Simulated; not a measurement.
# Monolayer NiC2S2N2: surface electronic structure

Aim: the bands that angle-resolved photoemission would see on monolayer NiC2S2N2, and the vacuum level.

Calculated with an electronic-structure code; DFT, PBE, plane-wave PAW, default files, scalar-relativistic.

Report form: the programs' logs are mostly left out.

## 1. Starting point

The structure is monoclinic, space group C2/m (No. 12). Conventional cell: a = 10.507 Å, b = 3.619 Å, c = 6.163 Å, α = 90.00°, β = 107.51°, γ = 90.00°. Nearest to Ni lie 2 N at 1.98 Å and 4 S at 2.48 Å. Nearest to S lie 1 C at 1.59 Å and 2 Ni at 2.48 Å. Nearest to N lie 1 C at 1.19 Å and 1 Ni at 1.98 Å. Nearest to C lie 1 N at 1.19 Å and 1 S at 1.59 Å. Farther neighbours and most contacts between anions are not listed.

Coordinates:

```cif
data_structure
_symmetry_space_group_name_H-M 'C2/m'
_symmetry_Int_Tables_number 12
_cell_length_a 10.5070
_cell_length_b 3.6189
_cell_length_c 6.1625
_cell_angle_alpha 90.000
_cell_angle_beta 107.509
_cell_angle_gamma 90.000
_cell_volume 223.47
loop_
_atom_site_label
_atom_site_type_symbol
_atom_site_symmetry_multiplicity
_atom_site_Wyckoff_symbol
_atom_site_fract_x
_atom_site_fract_y
_atom_site_fract_z
_atom_site_occupancy
Ni1 Ni 2 a 0.00000 0.00000 0.00000 1
S1 S 4 i 0.87780 0.50000 0.74570 1
N1 N 4 i 0.63250 0.50000 0.83010 1
C1 C 4 i 0.73670 0.50000 0.79140 1
```

## 2. The crystal that the slab is cut from

The crystal itself, as given and without relaxation, is the reference for what the surface changes.

input.yaml reads:

```yaml
crystal:
  lattice:
    - [5.2535, -1.809445, 0.0]
    - [5.2535, 1.809445, 0.0]
    - [-1.8540286848, 0.0, 5.8770086257]
  atoms:
    - { symbol: Ni, position: [0.0, 0.0, 0.0], spin: 1.0 }
    - { symbol: S, position: [0.3778, 0.3778, 0.7457] }
    - { symbol: S, position: [0.6222, 0.6222, 0.2543] }
    - { symbol: "N", position: [0.1325, 0.1325, 0.8301] }
    - { symbol: "N", position: [0.8675, 0.8675, 0.1699] }
    - { symbol: C, position: [0.2367, 0.2367, 0.7914] }
    - { symbol: C, position: [0.7633, 0.7633, 0.2086] }
magnetization:
  spin_polarized: true
kpoints:
  mp_grid: { grid: [8, 8, 4] }
scf:
  occupations: { method: fermi_dirac, width: 0.02 }
  n_extra_bands: 4
hamiltonian:
  xc: pbe
  pseudopotentials: { kind: paw }
output:
  forces: true
  stress: true
```

Run with:

```sh
dft run input.yaml --threads 4 --pin off --max-ram 12288MiB --backend cpu --events-out ev --progress --plain --runs-dir out
```

The job ended after 9 s (4 threads of AMD EPYC 9R14 (Zen 4), shared host; peak memory 0.75 GiB; 30 s of CPU time).

This step gave:

```
free energy            : -8911.9070 eV
Fermi energy           : 4.623 eV
gap by band count      : 0.4969 eV
magnetization          : 2.000 μB
absolute magnetization : 2.159 μB
site moments           : 1.315, 0.06279, 0.06279, 0.06295, 0.06295, -0.005331, -0.005331 μB
symmetry operations    : 4
pressure               : 2.571 GPa
```

This run is spin-polarised, with a net moment of 2.00 μB a cell.

## 3. Relaxation

System of this step: NiC2S2N2. The cell holds 7 atoms: 2 S, 2 C, 2 N and 1 Ni. Cell: a = 5.556 Å, b = 5.556 Å, c = 17.989 Å, α = 90.0°, β = 90.0°, γ = 38.0°. It derives from NiC2S2N2. How the cell was made: sheets cut from a layered crystal; 1 sheet. Regions: L1, 3 atoms (1 N, 1 C and 1 S); L2, 1 atom (1 Ni); L3, 3 atoms (1 S, 1 C and 1 N). Vacuum lies along c.

Levels and vacuum steps follow bond lengths, so the atoms are relaxed first. A dispersion term is on.

input.yaml reads:

```yaml
crystal:
  lattice:
    - [5.556379528, 0.0, 0.0]
    - [4.377881482, 3.421623473, 0.0]
    - [0.0, 0.0, 17.989046587]
  atoms:
    - { symbol: S, position: [0.400870584, 0.400870583, 0.583079628] }
    - { symbol: C, position: [0.550034647, 0.550034647, 0.56814947] }
    - { symbol: "N", position: [0.661063514, 0.661063514, 0.555506208] }
    - { symbol: Ni, position: [0.823543477, 0.823543477, 0.5], spin: 1.0 }
    - { symbol: "N", position: [0.986023441, 0.98602344, 0.444493792] }
    - { symbol: C, position: [0.097052308, 0.097052308, 0.43185053] }
    - { symbol: S, position: [0.246216371, 0.246216371, 0.416920372] }
magnetization:
  spin_polarized: true
kpoints:
  mp_grid: { grid: [6, 6, 1] }
scf:
  occupations: { method: fermi_dirac, width: 0.02 }
  n_extra_bands: 8
hamiltonian:
  xc: pbe
  pseudopotentials: { kind: paw }
  dispersion: d3bj
output:
  forces: true
  write_potential: true
  volumetric_format: []
relax:
  f_tol: 0.03
  max_steps: 45
```

The job ended after 17 s (4 threads; peak memory 0.96 GiB).

Relaxation path:

```csv
step,energy less that of the first step (eV),largest force component (eV/Å)
1,0.0000,3.0460
2,-0.1038,1.3407
3,-0.1521,0.1752
4,-0.1528,0.0482
5,-0.1533,0.0072
```

Forces are held to the 4 operations that the run works with; a distortion that breaks them can't arise in this run.

The atoms that moved most (Å):

```csv
atom,dx,dy,dz,length
C6,-0.051,-0.017,-0.010,0.054
C2,0.051,0.017,0.010,0.054
N3,0.034,0.012,-0.007,0.036
N5,-0.034,-0.012,0.007,0.036
S7,0.005,0.002,-0.031,0.031
S1,-0.005,-0.002,0.031,0.031
```

Final coordinates:

```cif
data_structure
_symmetry_space_group_name_H-M 'P 1'
_symmetry_Int_Tables_number 1
_cell_length_a 5.5564
_cell_length_b 5.5564
_cell_length_c 17.9890
_cell_angle_alpha 90.000
_cell_angle_beta 90.000
_cell_angle_gamma 38.010
_cell_volume 342.00
loop_
_atom_site_label
_atom_site_type_symbol
_atom_site_fract_x
_atom_site_fract_y
_atom_site_fract_z
_atom_site_occupancy
S1 S 0.40039 0.40039 0.58478 1
C2 C 0.55513 0.55513 0.56870 1
N3 N 0.66444 0.66444 0.55509 1
Ni4 Ni 0.82354 0.82354 0.50000 1
N5 N 0.98264 0.98264 0.44491 1
C6 C 0.09195 0.09195 0.43130 1
S7 S 0.24670 0.24670 0.41522 1
```

Numbers from this step:

| Item | Value |
| --- | --- |
| free energy | -8913.0752 eV |
| Fermi energy | -1.989 eV |
| gap by band count | 0.7020 eV |
| absolute magnetization | 2.169 μB |
| site moments | 0.07394, -0.004868, 0.05479, 1.308, 0.05479, -0.004868, 0.07394 μB |

The relaxation ends 22 meV an atom lower, with a largest force component of 0.0072 eV/Å.

## 4. Layer-resolved bands, DOS and potential

The main run: bands along the zone's path, the projected DOS and the planar potential.

input.yaml reads:

```yaml
crystal:
  lattice:
    - [5.5563795281, -1.0e-10, 0.0]
    - [4.377881482, 3.4216234728, 0.0]
    - [0.0, 0.0, 17.989046587]
  atoms:
    - { symbol: S, position: [0.4003878328, 0.4003878325, 0.5847779882] }
    - { symbol: C, position: [0.5551324852, 0.5551324849, 0.5686959488] }
    - { symbol: "N", position: [0.6644441562, 0.664444156, 0.5550941405] }
    - { symbol: Ni, position: [0.8235434774, 0.8235434771, 0.5], spin: 1.0 }
    - { symbol: "N", position: [0.9826427986, 0.9826427983, 0.4449058595] }
    - { symbol: C, position: [0.0919544697, 0.0919544694, 0.4313040512] }
    - { symbol: S, position: [0.246699122, 0.2466991217, 0.4152220118] }
magnetization:
  spin_polarized: true
kpoints:
  mp_grid: { grid: [8, 8, 1] }
scf:
  occupations: { method: fermi_dirac, width: 0.02 }
  n_extra_bands: 9
hamiltonian:
  xc: pbe
  pseudopotentials: { kind: paw }
output:
  forces: true
  write_potential: true
  volumetric_format: []
  efg: { contact_densities: true }
  dos:
    projected: true
    de: 0.05
    e_range: [-30, 12]
    method: { smearing: { sigma: 0.12, scheme: gaussian } }
  eigenstates:
    kpoints:
      - [0.5, 0.0, 0.0]
      - [0.46428571, 0.0, 0.0]
      - [0.42857143, 0.0, 0.0]
      - [0.39285714, 0.0, 0.0]
      - [0.35714286, 0.0, 0.0]
      - [0.32142857, 0.0, 0.0]
      # [... 40 more points ...]
      - [0.03846154, -0.03846154, 0.0]
      - [0.01923077, -0.01923077, 0.0]
    e_range: [-8.0, 6.0]
    unfold:
      supercell_matrix: [[1, 0, 0], [0, 1, 0], [0, 0, 1]]
      layers:
        axis: 3
        edges: [0.192865, 0.426667, 0.466646, 0.533354, 0.573332, 0.807135]
```

Run time: 14 s. Hardware: 4 threads; peak memory 1.1 GiB.

Numbers from this step:

- free energy: -8912.0990 eV
- Fermi energy: -2.013 eV
- gap by band count: 0.6387 eV
- site moments: 0.07396, -0.004872, 0.05479, 1.308, 0.05479, -0.004872, 0.07396 μB
- zero of energy: Fermi level
- share of occupied states in no projected shell: 0.0089 of the occupied states in the window
- DOS at the Fermi level: 0.0044 states/eV/cell

A(k,E), total, spin up over k along the path and E. Zero: Fermi level.

Ten even steps from '0' (0.1 eV⁻¹) to '9' (6.5 eV⁻¹), each cell a mean:
```
011244544565444310000000134444
222344444435444443322222245444
334543333223454443332335654333
321001112211000012233331000112
000000000000000000000000000000
000000000000000000000000000000
000000000000000000000000000000
000000000000000000000000000000
000000000000000000000000000000
222222333343222321122333222333
222221000002444333322111221000
012222210243233334433222333210
864444579734555544444444334579
122333331233111122222332223331
444455322332111111233234555322
233322334322333344333333332344
222233332344444433333222223332
222111234322233321112222211234
334555422332222234432223455432
433221111112100001234444422111
222111111112344433222221111111
111000000000122233332211000000
```
Columns: k along the path (Å⁻¹) from 0 to 3.25 (not evenly spaced); rows upwards: E (eV) from -7.7 to 4.96.

A(k,E), total, spin dn over k along the path and E. Zero: Fermi level.

Values in eV⁻¹, 12 rows by 16 columns, each cell a mean:
```
1.34 1.68 3.07 3.08 2.89 3.42 3.41 3.38 2.70 1.77 1.38 1.09 1.13 2.15 2.98 2.87
2.31 2.21 1.76 1.79 1.94 1.71 1.54 1.66 1.47 1.84 2.13 2.46 2.52 2.04 1.79 1.93
0.17 0.14 0.14 0.16 0.17 0.16 0.12 0.11 0.12 0.17 0.23 0.19 0.14 0.14 0.15 0.17
0.89 0.92 0.94 1.00 1.23 1.14 0.88 0.78 0.69 0.74 0.72 0.80 0.91 0.94 0.96 1.18
1.00 0.98 0.95 0.88 0.66 0.78 1.06 1.15 1.24 1.16 1.18 1.11 0.98 0.95 0.91 0.70
1.62 1.78 1.82 1.72 1.54 1.86 2.09 2.32 2.17 1.91 1.60 1.73 1.79 1.75 1.72 1.54
2.17 2.01 1.84 2.36 3.01 2.79 2.66 2.38 2.42 2.34 2.14 1.97 1.89 1.87 2.14 2.97
1.98 2.32 2.67 2.34 1.87 1.71 1.28 1.05 1.26 1.90 2.52 2.42 2.42 2.64 2.53 1.90
1.62 1.37 1.53 1.80 1.81 1.80 2.03 2.21 2.04 1.44 1.25 1.25 1.32 1.40 1.78 1.82
1.48 1.71 2.03 2.33 2.46 2.13 1.75 1.83 1.86 1.60 1.11 1.30 1.70 1.91 2.27 2.46
2.43 2.52 1.98 1.35 1.16 1.53 1.70 1.05 1.18 1.82 2.46 2.71 2.69 2.28 1.43 1.16
1.47 0.96 0.35 0.14 0.12 0.22 1.34 2.66 2.65 2.55 2.13 1.46 0.90 0.38 0.16 0.12
```
Columns: k along the path (Å⁻¹) from 0 to 3.25 (not evenly spaced); rows upwards: E (eV) from -7.7 to 4.96.

A(k,E), top over k along the path and E. Zero: Fermi level.

Ten even steps from '0' (0.03 eV⁻¹) to '9' (2.30 eV⁻¹), each cell a mean:
```
112478766799888621000000146666
444566777766656765443333467777
445555555544444433333457755555
321001111211000001233321000111
000000000000000000000000000000
000000000000000000000000000000
000000000000000000000000000000
000000000011111110001100000000
000000000000000000000000000000
111111111122211211011111111111
111111000012444433221111111000
111111111122333333332111111111
332222356532111111111122222356
112234432221000011222322234432
444332211122111111233334433211
112222333222111122111222222333
433333222334444444444432233222
222112333322222221111122222333
344554322233222234433333444322
332222111122100011123344322211
222100000011344444333321000000
221100000000233344432221100000
```
Columns: k along the path (Å⁻¹) from 0 to 3.25 (not evenly spaced); rows upwards: E (eV) from -7.7 to 4.96.

A(k,E), middle over k along the path and E. Zero: Fermi level.

Ten even steps from '0' (0.05 eV⁻¹) to '9' (4.14 eV⁻¹), each cell a mean:
```
000001100111111000000000000100
111111110011222333221111111110
222222211111222111111223222221
110000000110000000111100000000
000000000000000000000000000000
000000000000000000000000000000
111222222221000000000001222222
332111111123333332233332111111
001111000000000001110000111100
222222322333111222222222222222
666666555555555555556676666555
555555555555677677787656666555
987776789877777766555676655789
233345543454322344333333345543
344444222233322222344334544222
112211222212333333322222211222
111111111122222222222111111111
111001122211111110000111101122
222333221221111112211112233221
111111111111100000112222221111
111000000000111111111100000000
000000000000111211110000000000
```
Columns: k along the path (Å⁻¹) from 0 to 3.25 (not evenly spaced); rows upwards: E (eV) from -7.7 to 4.96.

Peaks of A(k,E) at the labelled points: for each region the eleven nearest the zero at most, each over 6 % of that point's highest, and the highest may be left out; weight and spread sum the levels within three half widths or 0.3 eV, so near peaks share levels. Peaks of the spectral function, the first 40 of 132 rows:

```csv
point,weight on,E (eV),A (1/eV),weight near the peak,rms spread of levels (eV)
S,total,-3.5,9.814,4,0.078
S,total,-2.58,4.79,2,0.119
S,total,-2.22,10.81,5,0.111
S,total,-1.3,7.334,3,0.085
S,total,-0.9,3.983,1,0
S,total,-0.48,3.641,1,0
S,total,0.52,3.492,1,0
S,total,0.94,3.479,1,0
S,total,3.22,7.382,3,0.071
S,total,3.56,4.819,3,0.213
S,total,3.84,6.103,3,0.144
S,top,-3.5,1.696,0.724,0.083
S,top,-2.58,0.679,0.214,0.101
S,top,-2.2,1.183,0.596,0.115
S,top,-2.02,1.083,0.545,0.1
S,top,-1.32,0.326,0.105,0.075
S,top,-0.88,0.489,0.132,0
S,top,-0.48,0.56,0.16,0
S,top,0.52,0.317,0.087,0
S,top,0.94,0.369,0.105,0
S,top,3.2,1.495,0.608,0.071
S,top,3.56,0.937,0.599,0.216
S,middle,-3.48,3.04,1.126,0.062
S,middle,-2.56,2.419,2.06,0.123
S,middle,-2.24,6.512,2.835,0.087
S,middle,-1.3,5.798,2.442,0.086
S,middle,-0.9,2.116,0.497,0
S,middle,-0.48,1.661,0.439,0
S,middle,0.52,2.24,0.653,0
S,middle,0.94,2.131,0.619,0
S,middle,3.24,1.174,0.451,0.072
S,middle,3.56,1.027,0.6,0.204
S,middle,3.84,1.107,0.589,0.149
Γ,total,-3.36,4.004,1,0
Γ,total,-2.94,4.379,2,0.136
Γ,total,-2.68,4.933,2,0.136
Γ,total,-2.24,15.11,7,0.108
Γ,total,-1.52,4.972,3,0.106
Γ,total,-1.32,7.156,3,0.106
Γ,total,-0.34,6.459,2,0.015
```

The DOS has structure finer than the step of the table below, so its rows give means over 1 eV, whole bins alone (the curve runs from -20.6 to 4.78 eV). Peaks (eV: height): total -18.3: 8.06, -14.7: 8.27, -2.2: 7.31, -1.4: 7.29; Ni 3d -3.7: 1.86, -2.2: 4.89, -1.4: 5.12, 0.5: 1.71; S 3p -3.3: 2.15, -2.6: 1.95, -2.0: 1.50, -0.9: 1.78; N 2p -5.8: 2.37, -4.3: 2.02, -3.3: 1.38, 3.4: 1.77; C 2p -14.7: 2.47, -5.9: 2.00, -4.3: 2.52, 3.9: 2.56.

* holds the states left over by the projection beside any projected weight of its own. Table of DOS by E, zero at the Fermi level; means over each step; 7 of 10 lines; values in states/eV/cell:

```csv
E (eV),total,Ni 3d,S 3p,N 2p,C 2p,S 3s,N 2s
-20,0,0,0,0,0,0,0
-19,1.65,0.00414,0.0337,0.151,0.171,0.0524,0.708
-18,2.35,0.00669,0.0359,0.216,0.268,0.0632,1.05
-17,0,0,0,0,0,0,0
-16,1.8e-4,0,5.4e-6,0,4.8e-5,8.9e-5,4.0e-6
-15,3.49,0.0135,0.116,0.0165,1.03,1.85,0.113
-14,0.515,0.00345,0.0178,0.00103,0.156,0.275,0.0178
-13,0,0,0,0,0,0,0
-12,0,0,0,0,0,0,0
-11,0,0,0,0,0,0,0
-10,0,0,0,0,0,0,0
-9,0.709,0.0296,0.142,0.214,0.0220,0.0485,0.0680
-8,2.91,0.163,0.633,0.817,0.104,0.429,0.329
-7,2.28,0.150,0.688,0.513,0.293,0.341,0.108
-6,4.85,0.238,0.869,1.80,1.34,0.175,0.283
-5,3.25,0.245,0.739,0.976,1.10,0.0615,0.0538
-4,3.91,0.769,0.824,1.24,0.952,0.0415,0.00568
-3,4.17,1.41,1.61,0.819,0.148,0.0689,0.0107
-2,4.86,2.81,1.28,0.456,0.207,0.0312,0.0122
-1,4.54,2.53,1.29,0.465,0.124,0.0170,0.0537
0,1.09,0.521,0.363,0.142,0.0178,0.0105,0.0248
1,1.43,0.837,0.285,0.156,0.0385,0.0139,0.0524
2,0.00358,0.00218,6.8e-4,3.4e-4,2.8e-5,4.9e-5,1.9e-4
3,2.22,0.0424,0.137,0.689,0.890,0.0171,0.0255
4,5.62,0.126,0.756,1.44,2.08,0.0429,0.0465
```

Simulated valence spectra by photon energy, shown to 13 eV, since a deeper line would dwarf them at some energies; the 100 % can be that line's tail at the edge; this run's widths, added to any smearing of the DOS itself: Gaussian 0.6 eV, Lorentzian 0.05 eV plus 0.05 an eV of depth. Intensity against binding energy, zero at the Fermi level; values in % of the maximum within 13 eV:

```csv
binding energy (eV),21.2 eV,150 eV,600 eV,1486.7 eV,5414.7 eV
-1,0.850,0.975,0.964,1.15,0.985
0,6.62,8.25,8.14,9.06,5.44
1,42.9,81.0,80.7,82.7,37.8
2,46.9,89.4,89.1,90.7,42.1
3,55.4,56.9,55.2,61.4,40.4
4,72.1,35.2,30.7,34.7,25.6
5,74.9,23.0,18.6,25.1,26.9
6,95.1,29.4,24.6,39.9,57.3
7,-,19.5,20.7,40.9,76.1
8,-,21.1,23.3,48.7,95.5
9,-,6.90,7.39,15.3,30.9
10,-,1.47,1.64,3.49,7.07
11,-,0.936,1.14,2.66,5.77
12,-,0.992,1.35,3.52,8.20
```

Maxima picked by a test of local sharpness, so broad peaks and shoulders can be missing; peaks within 0.45 eV of a curve's cut are left out. Valence peaks, by row:

```csv
photon energy (eV),binding energy (eV),height (% of the maximum within 13 eV),main shell,its share (%)
21.2,5.8,100,N 2p,47.95
21.2,4.45,95.3,C 2p,45.45
150,18.45,20.69,N 2s,57.89
150,14.7,17.31,S 3s,65.78
150,7.85,21.75,S 3p,22.45
150,5.85,30.14,N 2p,25.92
150,2.25,95.13,Ni 3d,84.09
150,1.35,100,Ni 3d,86.84
600,18.45,23.95,N 2s,64.52
600,14.7,28.73,S 3s,82.17
600,7.8,24.27,S 3s,29.88
600,5.9,24.84,Ni 3d,28.76
600,2.25,94.84,Ni 3d,85.87
600,1.35,100,Ni 3d,88.41
1487,18.45,50.14,N 2s,64.42
1487,14.7,87.35,S 3s,89.26
1487,7.8,51.1,S 3s,46.86
1487,6.65,44.05,S 3s,45.31
1487,2.25,96.88,Ni 3d,78.9
1487,1.35,100,Ni 3d,82.98
5415,18.45,79.59,N 2s,60.42
5415,14.7,225.3,S 3s,93.79
5415,7.8,100,S 3s,64.88
5415,6.8,77.97,S 3s,71.84
5415,3.25,41.68,S 3s,31.84
5415,2.3,46.66,Ni 3d,52.88
5415,1.35,42.5,Ni 3d,63.48
```

From the Fermi level. Planar mean, electrostatic potential against z:

```csv
z (Å),"planar mean, electrostatic potential (eV)"
0,5.29
1,5.29
2,5.29
3,5.29
4,5.29
5,5.28
6,5.01
7,-0.347
8,-7.73
9,-3.47
10,-7.84
11,-0.228
12,5.02
13,5.28
14,5.29
15,5.29
16,5.29
17,5.29
```

The intensity has structure finer than the step of the table below, so its rows give means over 1 eV, whole bins alone (the curve runs from -20.6 to 1.38 eV). Peaks (eV: height): S K-beta -2.9: 100.0; S K-beta, E along x -6.8: 105; S K-beta, E along y -3.0: 126; S K-beta, E along z -2.1: 157; S L2,3 -14.7: 99.8, -7.7: 30.5.

Shapes are the site's partial DOS without matrix elements, which overweights lines from ligand s bands. Intensity against emission energy less the core level's binding energy, zero at the Fermi level; means over each step; 7 of 14 lines; values in % of the unpolarised maximum:

```csv
emission energy less the core level's binding energy (eV),S K-beta,"S K-beta, E along x","S K-beta, E along y","S K-beta, E along z","S L2,3",C K,"C K, E along x"
-20,0.947,1.86,0.540,0.439,1.46,2.67,6.55
-19,2.05,4.53,0.953,0.669,4.21,10.4,25.9
-18,2.22,4.91,1.05,0.708,5.21,12.0,30.2
-17,1.50,2.98,0.837,0.698,5.07,4.83,12.2
-16,2.12,4.24,1.09,1.04,16.1,8.95,22.9
-15,4.56,9.81,1.96,1.92,76.0,37.5,96.7
-14,3.64,7.55,1.76,1.60,44.2,22.3,57.4
-13,2.13,3.75,1.41,1.23,8.09,4.50,11.1
-12,2.22,3.64,1.65,1.37,3.23,2.02,4.50
-11,3.12,5.32,2.29,1.76,2.03,1.46,2.73
-10,5.94,11.3,3.90,2.60,2.12,1.58,2.38
-9,16.8,35.9,9.48,4.86,7.00,3.44,4.79
-8,36.8,82.4,19.2,8.72,25.1,8.69,13.2
-7,49.8,102,30.4,17.5,25.1,25.0,31.4
-6,58.7,80.5,55.7,40.0,15.1,74.0,37.8
-5,60.6,40.6,78.6,62.6,6.35,79.0,25.8
-4,72.3,22.2,94.3,100,4.25,58.6,15.8
-3,97.6,21.2,123,149,5.24,15.3,4.51
-2,93.2,17.4,106,156,2.82,15.0,3.62
-1,81.7,17.5,100.0,128,1.55,8.61,2.54
0,31.8,8.85,43.1,43.6,0.476,1.38,0.799
```

Window up to 4.8 eV. Shell moments, by row:

```csv
element,shell,occupied states an atom,centre of occupied part (eV),rms width of occupied part (eV),centre up to the window's top (eV),rms width up to the window's top (eV)
S,3s,1.728,-11.99,4.165,-11.52,4.89
S,3p,4.252,-4.127,2.957,-3.009,3.828
C,2s,0.9781,-14.91,4.832,-12.38,7.896
C,2p,2.96,-7.939,5.019,-3.769,6.915
N,2s,1.417,-14.26,5.751,-13.47,6.666
N,2p,3.88,-5.596,3.536,-3.372,5.006
Ni,4s,0.5555,-8.529,4.532,-4.827,6.754
Ni,4p*,0.3718,-4.682,2.292,2.229,3.655
Ni,3d,8.555,-2.505,1.76,-2.006,2.099
```

[end of part 1 of 2]

[Logs are printed without paths, hosts, clocks, repeated set-up lines and the standing remarks that a program may print on its own settings, such as how far it seeks lower states.]

[Hosts, paths, dates, database ids (printed as entryN), source tags and the programs' standing remarks are cut or masked in the printed files.]

[Maps of the electrostatic potential energy from the program leave out the sawtooth potential of an applied field or a dipole correction, so their vacuum need not be flat; work functions include it.]
